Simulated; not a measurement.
**BaAl4 with Si on a Al site: unfolded bands**

How much of the parent's band structure survives the defect in BaAl4 with Si on a Al site? Spin–orbit coupling is left out of the bands throughout.

Calculated with an electronic-structure code; DFT, PBE, plane-wave PAW, default files, scalar-relativistic.

This is a report of a sequence of runs, with most program output left out.

**1. The host crystal**

Symmetry: I4/mmm, No. 139, tetragonal system. The conventional cell has a = 4.563 Å, b = 4.563 Å, c = 11.355 Å, α = 90.00°, β = 90.00°, γ = 90.00°. Nearest to Ba lie 16 Al at 3.50 to 3.64 Å. Al has 5 Al at 2.72 Å and 4 Ba at 3.50 Å nearest. Nearest to Al lie 8 Al at 2.72 to 3.23 Å and 4 Ba at 3.64 Å. Farther neighbours are not listed.

**2. The host crystal**

The perfect host is the reference for the supercell.

input.yaml

```yaml
crystal:
  lattice:
    - [-2.2816441538, 2.2816441538, 5.6775412983]
    - [2.2816441538, -2.2816441538, 5.6775412983]
    - [2.2816441538, 2.2816441538, -5.6775412983]
  atoms:
    - { symbol: Ba, position: [0.0, 0.0, 0.0] }
    - { symbol: Al, position: [0.61993988, 0.61993988, 0.0] }
    - { symbol: Al, position: [0.38006012, 0.38006012, 0.0] }
    - { symbol: Al, position: [0.75, 0.25, 0.5] }
    - { symbol: Al, position: [0.25, 0.75, 0.5] }
kpoints:
  mp_grid: { grid: [8, 8, 8] }
scf:
  occupations: { method: fermi_dirac, width: 0.05 }
  n_extra_bands: 4
hamiltonian:
  xc: pbe
  pseudopotentials: { kind: paw }
output:
  forces: true
  stress: true
```

Run with:

```console
$ dft run input.yaml --threads 4 --pin off --max-ram 12288MiB --backend cpu --events-out ev --progress --plain --runs-dir out
```

Elapsed: 2.5 s, on 4 threads of Intel Xeon Platinum 8559C (Emerald Rapids), shared host; peak memory 0.67 GiB; 5.1 s of CPU time.

Numbers from this step:

```yaml
free_energy: -8100.7971 eV
energy_at_zero_smearing: -8100.7898 eV
smearing_term_ts: 0.01461 eV
fermi_energy: 7.273 eV
symmetry_operations: 16
pressure: 0.05385 GPa
```

The largest force, 0.13 eV/Å, shows that the atoms would still move at this level, mesh and basis.

**3. Relaxing the atoms**

System of this step: Ba4Al15Si. The cell holds 20 atoms: 4 Ba, 15 Al and 1 Si. Cell: a = 6.453 Å, b = 9.181 Å, c = 9.181 Å, α = 90.7°, β = 69.4°, γ = 110.6°. It derives from BaAl4. How the cell was made: dopant; site: Al; dopant: Si. Nearest the centre at fractional (0.000, 0.375, 0.875): Si19 at 0.00 Å, Al5 at 2.72 Å, Al11 at 2.72 Å, Al12 at 2.72 Å, Al6 at 2.72 Å, Al14 at 3.23 Å, Al15 at 3.23 Å, Al16 at 3.23 Å.

Atoms near a foreign or missing neighbour move off the ideal sites, so they are relaxed first.

input.yaml

```yaml
crystal:
  lattice:
    - [4.5632883076, -4.5632883076, 0.0]
    - [-6.8449324614, -2.2816441538, 5.6775412983]
    - [-2.2816441538, -6.8449324614, -5.6775412983]
  atoms:
    - { symbol: Ba, position: [0.5, 0.75, 0.75] }
    - { symbol: Ba, position: [0.0, 0.5, 0.5] }
    - { symbol: Ba, position: [0.5, 0.25, 0.25] }
    - { symbol: Ba, position: [0.0, 0.0, 0.0] }
    - { symbol: Al, position: [0.11993988, 0.36993988, 0.13006012] }
    - { symbol: Al, position: [0.61993988, 0.11993988, 0.88006012] }
    - { symbol: Al, position: [0.11993988, 0.86993988, 0.63006012] }
    - { symbol: Al, position: [0.61993988, 0.61993988, 0.38006012] }
    - { symbol: Al, position: [0.88006012, 0.13006012, 0.36993988] }
    - { symbol: Al, position: [0.38006012, 0.88006012, 0.11993988] }
    - { symbol: Al, position: [0.88006012, 0.63006012, 0.86993988] }
    - { symbol: Al, position: [0.38006012, 0.38006012, 0.61993988] }
    - { symbol: Al, position: [0.5, 0.875, 0.375] }
    - { symbol: Al, position: [0.0, 0.625, 0.125] }
    - { symbol: Al, position: [0.5, 0.375, 0.875] }
    - { symbol: Al, position: [0.0, 0.125, 0.625] }
    - { symbol: Al, position: [0.0, 0.875, 0.375] }
    - { symbol: Al, position: [0.5, 0.625, 0.125] }
    - { symbol: Si, position: [0.0, 0.375, 0.875] }
    - { symbol: Al, position: [0.5, 0.125, 0.625] }
kpoints:
  mp_grid: { grid: [6, 6, 6] }
scf:
  occupations: { method: fermi_dirac, width: 0.05 }
  n_extra_bands: 22
hamiltonian:
  xc: pbe
  pseudopotentials: { kind: paw }
output:
  forces: true
relax:
  f_tol: 0.04
  max_steps: 40
```

The job ended after 44 s (4 threads; peak memory 1.9 GiB; 2.9 min of CPU time).

This run has no spin polarisation although its electron count is odd.

Step by step:

```
step  energy less that of the first step (eV)  largest force component (eV/Å)
   1                                   0.0000                          0.1619
   2                                  -0.0624                          0.0543
   3                                  -0.0704                          0.0274
```

The run keeps the 4 symmetry operations that it works with, so distortions that break them were not tested.

The atoms that moved most (Å):

```
atom      dx      dy      dz  length
Al14  -0.098  -0.098   0.000   0.138
Al16   0.098   0.098   0.000   0.138
 Al5  -0.046   0.032   0.077   0.095
Al11   0.032  -0.046  -0.077   0.095
Al12  -0.032   0.046  -0.077   0.095
 Al6   0.046  -0.032   0.077   0.095
 Al8  -0.053  -0.005  -0.061   0.081
 Al7   0.053   0.005  -0.061   0.081
```

This step gave:

| Property | Result |
| --- | --- |
| free energy | -32501.3027 eV |
| energy at zero smearing | -32501.2773 eV |
| smearing term TS | 0.05069 eV |
| Fermi energy | 7.397 eV |
| symmetry operations | 4 |

The relaxation ends 3.5 meV an atom lower, with a largest force component of 0.027 eV/Å.

**4. Effective bands**

The supercell folds the bands of 4 small cells together. Projecting each state on the small cell's wave vectors undoes that and gives the initial-state part of what angle-resolved photoemission maps, without matrix elements.

input.yaml

```yaml
crystal:
  lattice:
    - [4.5632883076, -4.5632883076, 0.0]
    - [-6.8449324614, -2.2816441538, 5.6775412983]
    - [-2.2816441538, -6.8449324614, -5.6775412983]
  atoms:
    - { symbol: Ba, position: [0.4983655699, 0.7458796786, 0.755980912] }
    - { symbol: Ba, position: [-0.0084668034, 0.494019088, 0.5041203214] }
    - { symbol: Ba, position: [0.5016344301, 0.255980912, 0.2458796786] }
    - { symbol: Ba, position: [0.0084668034, 0.0041203214, -0.005980912] }
    - { symbol: Al, position: [0.118163846, 0.3774209002, 0.1240645384] }
    - { symbol: Al, position: [0.6351925158, 0.1259354616, 0.8725790998] }
    - { symbol: Al, position: [0.1197690186, 0.8614131598, 0.6322416143] }
    - { symbol: Al, position: [0.6094025269, 0.6177583857, 0.3885868402] }
    - { symbol: Al, position: [0.8802309814, 0.1322416143, 0.3614131598] }
    - { symbol: Al, position: [0.3905974731, 0.8885868402, 0.1177583857] }
    - { symbol: Al, position: [0.881836154, 0.6240645384, 0.8774209002] }
    - { symbol: Al, position: [0.3648074842, 0.3725790998, 0.6259354616] }
    - { symbol: Al, position: [0.5, 0.875, 0.375] }
    - { symbol: Al, position: [0.0, 0.6357180546, 0.1357180546] }
    - { symbol: Al, position: [0.5, 0.375, 0.875] }
    - { symbol: Al, position: [0.0, 0.1142819454, 0.6142819454] }
    - { symbol: Al, position: [0.0, 0.875, 0.375] }
    - { symbol: Al, position: [0.5, 0.6301282951, 0.1301282951] }
    - { symbol: Si, position: [0.0, 0.375, 0.875] }
    - { symbol: Al, position: [0.5, 0.1198717049, 0.6198717049] }
kpoints:
  mp_grid: { grid: [6, 6, 6] }
scf:
  occupations: { method: fermi_dirac, width: 0.05 }
  n_extra_bands: 24
hamiltonian:
  xc: pbe
  pseudopotentials: { kind: paw }
output:
  forces: true
  stress: true
  dos:
    projected:
      site_lists:
        Ba: [0, 1, 2, 3]
        Al: [4, 5, 6, 7, 8, 9, 10, 11, 12, 13, 14, 15, 16, 17, 19]
        Si: [18]
    de: 0.05
    e_range: [-30, 12]
    method: { smearing: { sigma: 0.1, scheme: gaussian } }
  eigenstates:
    kpoints:
      - [0.0, 0.0, 0.0]
      - [0.0, -0.08333333, -0.08333333]
      - [0.0, -0.16666667, -0.16666667]
      - [0.0, -0.25, -0.25]
      - [0.0, -0.33333333, -0.33333333]
      - [0.0, -0.41666667, -0.41666667]
      # [... 33 more points ...]
      - [0.349375, -0.0240625, 0.3253125]
      - [0.41925, -0.128875, 0.290375]
    e_range: [-9.0, 4.0]
    unfold: { supercell_matrix: [[-1, 1, 0], [0, -1, -2], [-2, -1, -2]] }
```

Run time: 48 s. Hardware: 4 threads; peak memory 2.3 GiB.

This step gave:

- pressure: -0.4311 GPa
- zero of energy: Fermi level
- share of occupied states in no projected shell: 0.0188 of the occupied states in the window
- DOS at the Fermi level: 6.147 states/eV/cell

A(k,E), total over k along the path and E. Zero: Fermi level.

Values in eV⁻¹, 12 rows by 16 columns, each cell a mean:
```
0.99 1.18 2.38 1.02 0.92 1.73 1.43 1.43 0.44 0.89 1.43 1.00 1.66 2.93 1.85 0.96
0.27 1.57 1.47 1.19 1.60 0.80 1.12 1.80 0.68 1.28 0.73 0.26 0.33 1.61 3.25 2.65
2.09 1.07 0.93 1.14 0.92 0.29 0.46 0.87 2.03 1.45 1.44 2.28 2.22 2.30 2.03 2.02
1.10 0.91 0.22 0.19 0.18 0.77 0.63 0.54 1.65 1.51 1.32 1.01 1.35 1.47 1.62 1.51
1.01 1.53 1.13 0.82 0.77 0.71 0.64 1.03 1.70 1.57 1.35 0.77 0.48 0.77 1.20 1.68
1.57 0.98 1.57 1.57 1.25 1.47 1.74 1.61 0.63 0.86 1.08 1.86 2.55 2.18 1.19 1.22
0.84 0.68 0.34 0.50 0.86 0.74 0.57 0.91 0.98 0.97 1.12 0.87 0.79 0.49 0.51 0.17
1.61 1.67 1.17 0.62 0.33 0.26 0.71 0.90 0.86 0.82 0.93 1.32 0.17 0.10 0.49 0.45
0.19 0.55 1.31 1.76 1.79 1.87 1.25 0.36 0.16 0.27 0.74 0.31 0.55 0.11 0.18 0.60
0.09 0.11 0.23 0.69 1.45 1.46 1.43 0.78 0.36 0.68 0.12 0.09 0.41 0.84 0.86 0.79
0.05 0.09 0.33 0.60 0.17 0.14 0.29 0.94 1.26 0.49 0.10 0.05 0.07 0.20 0.26 0.60
0.14 0.34 0.46 0.10 0.08 0.07 0.06 0.11 0.20 0.44 0.27 0.14 0.24 0.52 0.55 0.38
```
Columns: k along the path (Å⁻¹) from 0 to 3.81 (not evenly spaced); rows upwards: E (eV) from -8.7 to 3.36.

Peaks of A(k,E) at the labelled points: for each region the eleven nearest the zero at most, each over 6 % of that point's highest, less those above the energy where the solved bands run out; weight and spread sum the levels within three half widths or 0.3 eV, so near peaks share levels. Peaks of the spectral function, the first 40 of 54 rows:

```
point  weight on  E (eV)  A (1/eV)  weight near the peak  rms spread of levels (eV)
    Γ      total   -8.04     0.346                 0.156                          0
    Γ      total    -4.3     2.661                  1.96                       0.14
    Γ      total   -4.06      2.64                 1.943                      0.132
    Γ      total   -2.42     4.039                 2.637                      0.158
    Γ      total   -2.12     2.536                 2.637                      0.158
    Γ      total   -1.46     0.731                  0.27                       0.13
    Γ      total   -0.56      2.15                 0.936                          0
    Γ      total    0.62     4.454                 2.971                       0.15
    Γ      total    2.88     2.235                 1.068                       0.08
    X      total   -6.32     2.432                   1.7                      0.166
    X      total   -6.02     2.033                   1.7                      0.166
    X      total   -5.24     3.773                 1.881                      0.048
    X      total    -4.7     0.925                 0.276                      0.073
    X      total   -3.06      2.04                 0.913                      0.036
    X      total    -2.1     2.164                 0.978                      0.103
    X      total    -1.6     2.346                 1.098                      0.076
    X      total    0.84     2.021                 1.016                      0.116
    X      total    1.94     3.227                 1.983                      0.117
    X      total     3.3     2.078                 1.002                      0.094
    P      total   -6.26     2.801                 1.511                      0.075
    P      total    -5.3     4.221                 2.139                      0.099
    P      total   -2.74         2                 1.059                       0.15
    P      total   -1.74     2.826                 1.812                      0.151
    P      total   -0.04     2.144                 0.989                      0.025
    P      total     2.5     3.134                 1.896                       0.11
    N      total   -6.96     2.792                 1.777                      0.174
    N      total   -4.96      0.26                 0.083                      0.117
    N      total   -3.84     2.247                 1.797                      0.203
    N      total   -3.46     2.052                 1.932                      0.223
    N      total   -1.54      2.03                 1.089                      0.129
    N      total   -0.58     3.316                 2.862                      0.205
    N      total   -0.24     2.872                 1.933                      0.154
    N      total     0.3     1.488                 0.816                      0.203
    N      total    0.86     3.235                 2.484                      0.152
    N      total    1.04      3.12                 2.484                      0.152
    M      total   -8.04     1.199                 0.539                      0.012
    M      total   -6.52     2.148                 1.066                       0.11
    M      total   -2.34      3.97                 2.807                      0.188
    M      total   -0.44      3.05                 1.946                      0.099
    M      total   -0.32      3.08                 1.946                      0.099
```

The DOS has structure finer than the step of the table below, so its rows give means over 1 eV, whole bins alone (the curve runs from -29.5 to 3.08 eV). Peaks (eV: height): total -27.7: 39.9, -13.1: 73.6, -1.6: 14.3, 1.6: 14.4; Al 3p -13.1: 4.08, -4.4: 3.67, -1.6: 11.9, 1.5: 7.16; Al 3s -7.3: 2.98, -6.7: 3.30, -6.1: 4.06, 0.9: 2.81; Ba 5p -13.1: 68.4; Si 3p -13.1: 0.172, -6.7: 0.338, -2.1: 1.27, 1.2: 0.585.

The DOS by E, zero at the Fermi level; means over each step; 7 of 9 lines; values in states/eV/cell:

```
E (eV)   total    Al 3p   Al 3s   Ba 5p    Si 3p    Ba 6s   Si 3s
   -29       0        0       0       0        0        0       0
   -28    7.89    0.584  0.0169  3.3e-4   0.0110   0.0924  2.4e-4
   -27   0.109  0.00787  1.9e-4       0   1.5e-4  0.00149  2.7e-6
   -26       0        0       0       0        0        0       0
   -25       0        0       0       0        0        0       0
   -24       0        0       0       0        0        0       0
   -23       0        0       0       0        0        0       0
   -22       0        0       0       0        0        0       0
   -21       0        0       0       0        0        0       0
   -20       0        0       0       0        0        0       0
   -19       0        0       0       0        0        0       0
   -18       0        0       0       0        0        0       0
   -17       0        0       0       0        0        0       0
   -16       0        0       0       0        0        0       0
   -15       0        0       0       0        0        0       0
   -14  0.0173  0.00121  4.9e-4  0.0155   4.4e-5   2.7e-5  3.3e-5
   -13    24.0     1.18   0.227    22.5   0.0460   0.0528  0.0161
   -12       0        0       0       0        0        0       0
   -11       0        0       0       0        0        0       0
   -10  2.1e-4   2.0e-5  9.0e-5       0        0   5.1e-5  4.7e-5
    -9    1.99    0.476   0.558       0  0.00325    0.204   0.657
    -8    2.51    0.728    1.32       0   0.0380    0.203  0.0973
    -7    4.59     1.68    2.29       0    0.182    0.126   0.116
    -6    5.82     2.34    2.73       0    0.260    0.176   0.104
    -5    5.01     2.39    2.05       0    0.172    0.123   0.138
    -4    5.94     3.15    2.15       0    0.253    0.136  0.0548
    -3    7.30     4.67    1.44       0    0.652    0.239  0.0438
    -2    11.7     9.08   0.896       0    0.873    0.178  0.0366
    -1    9.52     7.55   0.720       0    0.334   0.0734  0.0600
     0    6.43     3.92    1.12       0    0.258   0.0811   0.102
     1    11.7     5.80    2.47       0    0.434    0.236   0.149
     2    13.3     6.31    2.24       0    0.432    0.314  0.0835
```

Sums over each group's atoms; a table of it gives point samples, which can step over narrow peaks. DOS of the group against E, zero at the Fermi level; 7 of 8 lines; values in states/eV:

```
E (eV)  Al: Al 3p  Al: Al 3s  Ba: Ba 5p  Si: Si 3p  Ba: Ba 6s  Si: Si 3s  Ba: Ba 6p
   -28      0.175    0.00573          0    0.00328     0.0245     8.1e-5          0
   -26          0          0          0          0          0          0          0
   -24          0          0          0          0          0          0          0
   -22          0          0          0          0          0          0          0
   -20          0          0          0          0          0          0          0
   -18          0          0          0          0          0          0          0
   -16          0          0          0          0          0          0          0
   -14          0          0          0          0          0          0          0
   -12          0          0          0          0          0          0          0
   -10          0          0          0          0          0          0          0
    -8      0.951       1.70          0     0.0277      0.265      0.174      0.157
    -6       2.77       3.35          0      0.304      0.237      0.124      0.224
    -4       3.26       2.24          0      0.234      0.130     0.0526      0.135
    -2       9.29      0.984          0      0.904      0.195     0.0439      0.217
     0       3.94      0.970          0      0.252     0.0690      0.104     0.0333
     2       6.46       2.33          0      0.455      0.315     0.0956     0.0750
```

This run's widths, added to any smearing of the DOS itself: Gaussian 0.3 eV, Lorentzian 0.05 eV plus 0.03 an eV of depth. Table of intensity by binding energy, zero at the Fermi level; values in % of the maximum within 13 eV:

```
binding energy (eV)  21.2 eV  150 eV  1486.7 eV  5414.7 eV  5950 eV
                  0     21.0    16.4      0.956      0.499    0.488
                  2     71.0    65.8       2.65       1.20     1.17
                  4     76.1    41.1       3.59       2.05     2.01
                  6     94.6    44.5       4.65       2.76     2.71
                  8     48.5    21.5       2.80       1.85     1.82
                 10     2.81    2.23      0.988      0.933    0.933
                 12        -    7.09       6.79       6.78     6.79
                 14        -    10.2       9.87       9.87     9.87
                 16        -    1.12      0.959      0.972    0.975
                 18        -   0.549      0.384      0.406    0.411
                 20        -   0.469      0.260      0.298    0.304
                 22        -   0.606      0.273      0.344    0.356
                 24        -    1.21      0.476      0.645    0.674
                 26        -    5.17       1.92       2.70     2.83
                 28        -    54.8       20.1       28.5     29.9
```

Maxima picked by a test of local sharpness, so broad peaks and shoulders can be missing; peaks within 0.45 eV of a curve's cut are left out. Valence peaks, by row:

```
photon energy (eV)  binding energy (eV)  height (% of the maximum within 13 eV)  main shell  its share (%)
              21.2                 8.85                                   42.23       Al 3s          48.46
              21.2                  7.3                                   68.82       Al 3s          82.01
              21.2                 6.15                                     100       Al 3s          82.17
              21.2                 4.35                                   84.23       Al 3s          78.43
              21.2                 3.15                                   70.71       Al 3s          63.53
              21.2                 2.15                                    73.9       Al 3s          38.23
              21.2                  1.6                                   67.04       Al 3p          47.58
               150                 27.7                                   72.68       Ba 5s          96.67
               150                 13.1                                   113.4       Ba 5p          91.28
               150                 8.85                                   21.92       Si 3s          47.54
               150                  7.3                                   31.07       Al 3s          62.89
               150                 6.15                                   46.78       Al 3s          60.81
               150                  4.3                                   44.63       Al 3s          51.12
               150                 2.05                                   66.08       Al 3p          70.44
               150                  1.6                                   69.18       Al 3p          79.56
              1487                 27.7                                   26.66       Ba 5s          99.53
              1487                 13.1                                   112.6       Ba 5p          99.51
              1487                 6.15                                   4.918       Al 3s           82.2
              5415                 27.7                                   37.78       Ba 5s          99.75
              5415                 13.1                                   112.5       Ba 5p          99.72
              5950                 27.7                                   39.63       Ba 5s          99.75
              5950                 13.1                                   112.5       Ba 5p          99.73
```

(Part 1 of 2 ends here.)

[Logs are printed without paths, hosts, clocks, repeated set-up lines and the standing remarks that a program may print on its own settings, such as how far it seeks lower states.]

[Hosts, paths, dates, database ids (printed as entryN), source tags and the programs' standing remarks are cut or masked in the printed files.]

[Maps of the electrostatic potential energy from the program leave out the sawtooth potential of an applied field or a dipole correction, so their vacuum need not be flat; work functions include it.]
